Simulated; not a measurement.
# Al3GaN4 (Pm): the host for defect calculations, part 3 of 3

Aim: the runs on the perfect crystal Al3GaN4 (Pm) that a defect calculation needs first.

Plane-wave PAW DFT, r2SCAN; relaxation of the host's cell and atoms; PAW set soft_1 (the session's first sound run).

So far. Step 3 (Dielectric tensors of the host): The principal values of the electronic dielectric tensor are 4.78, 4.79 and 4.98. The principal values of the static dielectric tensor are 8.59, 8.63 and 9.91.

## Step 7: Defect free supercell relaxed from displaced atoms

This step: plane-wave PAW DFT, r2SCAN; relaxation of the defect-free supercell from random displacements, a test of the host's stability; PAW set soft_1.

The input, pristine.rattled/input.yaml:

```yaml
crystal:
  lattice:
    - [-5.0412251443, 3.1248715824, 5.4101868372]
    - [5.0346484552, -3.1248715824, 5.4103131106]
    - [5.0412251443, 3.1248715824, -5.4101868372]
  atoms:
    - { symbol: Al, position: [0.3336291694, 0.333729791, 0.5001006216] }
    - { symbol: Al, position: [0.3336291694, 0.833729791, 0.0001006216] }
    - { symbol: Al, position: [0.8336291694, 0.333729791, 0.0001006216] }
    - { symbol: Al, position: [0.8336291694, 0.833729791, 0.5001006216] }
    - { symbol: Al, position: [0.1674542323, 0.4177930969, 0.7503388646] }
    - { symbol: Al, position: [0.1674542323, 0.9177930969, 0.2503388646] }
    - { symbol: Al, position: [0.6674542323, 0.4177930969, 0.2503388646] }
    - { symbol: Al, position: [0.6674542323, 0.9177930969, 0.7503388646] }
    - { symbol: Al, position: [0.1658178285, 0.1663133243, 0.0004954958] }
    - { symbol: Al, position: [0.1658178285, 0.6663133243, 0.5004954958] }
    - { symbol: Al, position: [0.6658178285, 0.1663133243, 0.5004954958] }
    - { symbol: Al, position: [0.6658178285, 0.6663133243, 0.0004954958] }
    - { symbol: Ga, position: [0.3331083773, 0.0828730206, 0.7497646434] }
    - { symbol: Ga, position: [0.3331083773, 0.5828730206, 0.2497646434] }
    - { symbol: Ga, position: [0.8331083773, 0.0828730206, 0.2497646434] }
    - { symbol: Ga, position: [0.8331083773, 0.5828730206, 0.7497646434] }
    - { symbol: "N", position: [0.3331552127, 0.3885105897, 0.055355377] }
    - { symbol: "N", position: [0.3331552127, 0.8885105897, 0.555355377] }
    - { symbol: "N", position: [0.8331552127, 0.3885105897, 0.555355377] }
    - { symbol: "N", position: [0.8331552127, 0.8885105897, 0.055355377] }
    - { symbol: "N", position: [0.3335652654, 0.1448951428, 0.3113298775] }
    - { symbol: "N", position: [0.3335652654, 0.6448951428, 0.8113298775] }
    - { symbol: "N", position: [0.8335652654, 0.1448951428, 0.8113298775] }
    - { symbol: "N", position: [0.8335652654, 0.6448951428, 0.3113298775] }
    - { symbol: "N", position: [0.170344621, 0.233057088, 0.562712467] }
    - { symbol: "N", position: [0.170344621, 0.733057088, 0.062712467] }
    - { symbol: "N", position: [0.670344621, 0.233057088, 0.062712467] }
    - { symbol: "N", position: [0.670344621, 0.733057088, 0.562712467] }
    - { symbol: "N", position: [0.1629257934, 0.4746279466, 0.3117021532] }
    - { symbol: "N", position: [0.1629257934, 0.9746279466, 0.8117021532] }
    - { symbol: "N", position: [0.6629257934, 0.4746279466, 0.8117021532] }
    - { symbol: "N", position: [0.6629257934, 0.9746279466, 0.3117021532] }
basis:
  ecutwfc: 500
  xc_grid: 2
hamiltonian:
  xc: r2scan
  pseudopotentials: { kind: paw, paw: { folder: soft_1 } }
kpoints:
  mp_grid: { grid: [2, 2, 2], shift: [0.5, 0.5, 0.5] }
scf:
  occupations: { method: fermi_dirac, width: 0.01 }
  max_iter: 80
output:
  forces: true
relax:
  f_tol: 0.01
  max_steps: 120
  random_displacement: { amplitude: 0.08, seed: 1856 }
checkpoint:
  write: "../pristine.rattled.run"
  compress: false
  write_wavefunctions: false
  write_every: 100000
```

Launch:

```bash
dft run input.yaml --threads 4 --pin off --max-ram 15073MiB --backend cpu --events-out ev --progress --plain --runs-dir out
```

Numbers of over 12 decimals in the logs are rounded to 6 here.

Output:

```text
[...]
Crystal: 32 atoms, lattice volume = 340.692 Å³
Basis set: ecut = 500 eV, 8651 PW (Γ), exchange–correlation on 120×120×120 points (8 copies of the dense FFT grid, shifted against one another)
Bands: 116, of which v1, the nominal top of the filled ones, is band 84 counted from 1 (83 counted from 0)
Symmetry: 1 space group operations
k-points: 4 of 8 (time reversal used)
[...]
SCF iter   1: F=—  HF=-27859.440991 eV  |F-HF|=—  |Δ(HF+E_count)|=         —  Δρ=1.35e-1  dr2=6.56e1  dr2_τ=7.51e0  ethr=3.10e-3  ⟨swp⟩=6.0  Hψ=1727  notcnv=0  defer=73
[...]
SCF iter   9: F=-27844.715522 eV  HF=-27844.715522 eV  |F-HF|=1.33e-7  |Δ(HF+E_count)|=   2.82e-7  Δρ=1.34e-5  dr2=6.31e-7  dr2_τ=3.19e-8  ethr=1.49e-9  ⟨swp⟩=4.0  Hψ=1250  notcnv=0
SCF 1 converged in 9 iterations: F = -27844.715522 eV  dr2 = 6.31e-7
[...]
relax step   1: F+E_penalty+E_count = -27844.71552190 eV  Δ(F+E_penalty+E_count) = +0.000e0 eV  max|allowed force component| = 2.949e0 eV/Å  Δτ_max = 0.0000 Å  (9 SCF iters, dr2 threshold 2.50e-6 eV, accepted)
[...]
relax step   2: F+E_penalty+E_count = -27846.38400816 eV  Δ(F+E_penalty+E_count) = -1.668e0 eV  max|allowed force component| = 1.787e0 eV/Å  Δτ_max = 0.0886 Å  (6 SCF iters, dr2 threshold 1.00e-4 eV, accepted)
relax step   3: F+E_penalty+E_count = -27847.17694876 eV  Δ(F+E_penalty+E_count) = -7.929e-1 eV  max|allowed force component| = 4.363e-2 eV/Å  Δτ_max = 0.0847 Å  (6 SCF iters, dr2 threshold 1.00e-4 eV, accepted)
relax step   4: F+E_penalty+E_count = -27847.17695855 eV  Δ(F+E_penalty+E_count) = -9.795e-6 eV  max|allowed force component| = 4.384e-2 eV/Å  Δτ_max = 0.0000 Å  (4 SCF iters, accepted)
relax step   5: F+E_penalty+E_count = -27847.17795931 eV  Δ(F+E_penalty+E_count) = -1.001e-3 eV  max|allowed force component| = 3.406e-3 eV/Å  Δτ_max = 0.0029 Å  (6 SCF iters, dr2 threshold 1.20e-7 eV, accepted)
[...]
SCF iter   2: F=-27847.177959 eV  HF=-27847.177959 eV  |F-HF|=1.34e-9  |Δ(HF+E_count)|=  8.26e-10  Δρ=1.30e-6  dr2=6.93e-9  dr2_τ=2.91e-10  ethr=1.42e-11  ⟨swp⟩=3.0  Hψ=1076  notcnv=0
SCF 6 converged in 2 iterations: F = -27847.177959 eV  dr2 = 6.93e-9
relax step   6: F+E_penalty+E_count = -27847.17795932 eV  Δ(F+E_penalty+E_count) = -8.691e-9 eV  max|allowed force component| = 3.406e-3 eV/Å  Δτ_max = 0.0000 Å  (2 SCF iters, accepted)
[...]
SCF iter   2: F=-27847.177959 eV  HF=-27847.177959 eV  |F-HF|=7.39e-10  |Δ(HF+E_count)|=   1.52e-9  Δρ=8.46e-7  dr2=2.87e-9  dr2_τ=4.88e-11  ethr=4.12e-12  ⟨swp⟩=2.2  Hψ=817  notcnv=0
SCF 7 converged in 2 iterations: F = -27847.177959 eV  dr2 = 2.87e-9
SCF converged after 2 iterations
Free energy (F): -27847.177959 eV
[...]
Internal energy: -27847.177959 eV  (E = F + TS)
E sigma→0 (E₀):  -27847.177959 eV
Fermi energy:    10.022707 eV
[...]
--- Forces (eV/Å), atoms counted from 1 ---
  atom   1  Al     0.00086068    -0.00006446    -0.00070160
  atom   2  Al     0.00054014     0.00005692    -0.00136745
  atom   3  Al     0.00105915     0.00012144    -0.00069673
  atom   4  Al     0.00066362     0.00017633    -0.00106597
  atom   5  Al    -0.00166782     0.00004496    -0.00005798
  atom   6  Al    -0.00134792    -0.00031622    -0.00015348
  atom   7  Al    -0.00154428    -0.00002934     0.00007479
  atom   8  Al    -0.00099906     0.00018352    -0.00010590
  atom   9  Al    -0.00198626     0.00021506    -0.00077124
  atom  10  Al    -0.00231703    -0.00015660    -0.00036986
  atom  11  Al    -0.00171385     0.00024496    -0.00111170
  atom  12  Al    -0.00239414     0.00011932    -0.00031343
  atom  13  Ga     0.00017080     0.00020983     0.00197577
  atom  14  Ga     0.00006728    -0.00071893     0.00248167
  atom  15  Ga     0.00096823     0.00063679     0.00183286
  atom  16  Ga    -0.00036892    -0.00044016     0.00212496
  atom  17  N      0.00111238    -0.00007021     0.00111019
  atom  18  N      0.00126838    -0.00003407     0.00079902
  atom  19  N      0.00147063    -0.00005412     0.00069517
  atom  20  N      0.00119480     0.00005012     0.00112025
  atom  21  N     -0.00181256    -0.00000344     0.00096088
  atom  22  N     -0.00216341    -0.00010168     0.00074480
  atom  23  N     -0.00148734     0.00012475     0.00085184
  atom  24  N     -0.00159152     0.00016379     0.00057784
  atom  25  N     -0.00095504    -0.00020521     0.00047384
  atom  26  N     -0.00058508     0.00021044     0.00060433
  atom  27  N     -0.00077588    -0.00019654     0.00065536
  atom  28  N     -0.00019121     0.00019607     0.00071485
  atom  29  N      0.00259494    -0.00022841    -0.00343864
  atom  30  N      0.00243060     0.00010231    -0.00260507
  atom  31  N      0.00245389     0.00009862    -0.00337777
  atom  32  N      0.00183987    -0.00009781    -0.00267801
  max |Σ_I F_I| component: 5.21e-3 eV/Å
--- Relaxed structure (6 steps of the walk, 6 accepted, 0 SCFs on fresh bases) ---
  F+E_penalty+E_count = -27847.17795932 eV   max|allowed force component| = 3.406e-3 eV/Å
  atoms:
    - { symbol: Al, position: [0.332555, 0.333500, 0.500593] }
    - { symbol: Al, position: [0.332557, 0.833510, 0.000597] }
    - { symbol: Al, position: [0.832552, 0.333499, 0.000588] }
    - { symbol: Al, position: [0.832551, 0.833504, 0.500587] }
    - { symbol: Al, position: [0.166403, 0.417530, 0.750773] }
    - { symbol: Al, position: [0.166407, 0.917525, 0.250772] }
    - { symbol: Al, position: [0.666402, 0.417528, 0.250771] }
    - { symbol: Al, position: [0.666399, 0.917521, 0.750759] }
    - { symbol: Al, position: [0.164735, 0.166065, 0.000964] }
    - { symbol: Al, position: [0.164740, 0.666066, 0.500974] }
    - { symbol: Al, position: [0.664741, 0.166071, 0.500963] }
    - { symbol: Al, position: [0.664737, 0.666066, 0.000969] }
    - { symbol: Ga, position: [0.332010, 0.082540, 0.750166] }
    - { symbol: Ga, position: [0.332021, 0.582535, 0.250179] }
    - { symbol: Ga, position: [0.832010, 0.082535, 0.250155] }
    - { symbol: Ga, position: [0.832025, 0.582544, 0.750184] }
    - { symbol: N, position: [0.332145, 0.388215, 0.055717] }
    - { symbol: N, position: [0.332147, 0.888216, 0.555717] }
    - { symbol: N, position: [0.832150, 0.388221, 0.555718] }
    - { symbol: N, position: [0.832145, 0.888213, 0.055710] }
    - { symbol: N, position: [0.332547, 0.144662, 0.311755] }
    - { symbol: N, position: [0.332551, 0.644668, 0.811764] }
    - { symbol: N, position: [0.832543, 0.144660, 0.811748] }
    - { symbol: N, position: [0.832548, 0.644664, 0.311755] }
    - { symbol: N, position: [0.169241, 0.232727, 0.563128] }
    - { symbol: N, position: [0.169250, 0.732724, 0.063134] }
    - { symbol: N, position: [0.669241, 0.232726, 0.063126] }
    - { symbol: N, position: [0.669244, 0.732719, 0.563124] }
    - { symbol: N, position: [0.161814, 0.474277, 0.312112] }
    - { symbol: N, position: [0.161807, 0.974276, 0.812106] }
    - { symbol: N, position: [0.661814, 0.474279, 0.812110] }
    - { symbol: N, position: [0.661814, 0.974283, 0.312111] }
```

Elapsed: 27 s, on 4 threads of Intel Xeon Platinum 8488C (Sapphire Rapids), shared host; peak memory 1.4 GiB.

Step by step:

```
step  energy less that of the first step (eV)  largest force component (eV/Å)
   1                                   0.0000                          2.9493
   2                                  -1.6685                          1.7873
   3                                  -2.4614                          0.0436
   4                                  -2.4614                          0.0438
   5                                  -2.4624                          0.0034
   6                                  -2.4624                          0.0034
```

The relaxation ends 77 meV an atom lower than the displaced start, with a largest force component of 0.0034 eV/Å.

## Step 8: Outcome

```json
{"primitive cell vectors, lengths": "5.038, 3.125, 5.410 Å", "electronic dielectric constant": "principal values (4.78, 4.79, 4.98)", "static dielectric constant": "principal values (8.59, 8.63, 9.91)", "gap on the k-mesh of the response run (PBEsol)": "3.51 eV", "supercell relaxed in its symmetry less the displaced and relaxed one": "0.000 eV", "energy an atom at one point at (¼, ¼, ¼) less that on the dense mesh": "-0.094 eV"}
```

**Reading.** Step 7: The energy fell by 2.462 eV from the randomly displaced start; the atoms end within 0.005 Å of the sites as typed, once the mean shift is taken out. The displaced cell ends within 0.01 eV of the symmetric one relaxed in its symmetry, so no lower structure shows in this supercell. The k-mesh can miss the band edges, so this gap is an upper bound at this level. All at zero temperature.

[Logs are printed without paths, hosts, clocks, repeated set-up lines and the standing remarks that a program may print on its own settings, such as how far it seeks lower states.]

[Hosts, paths, dates, database ids (printed as entryN), source tags and the programs' standing remarks are cut or masked in the printed files.]

[Runs of the host that timed out are not shown.]

[For some hosts the program warned that the k-mesh of the response run may be too coarse for force constants and the static dielectric constant; such warnings are not always shown.]

[The program warned that the k-mesh of a response run behind this text may be too coarse: force constants, and the static dielectric constant and all else formed from them, are not shown converged.]
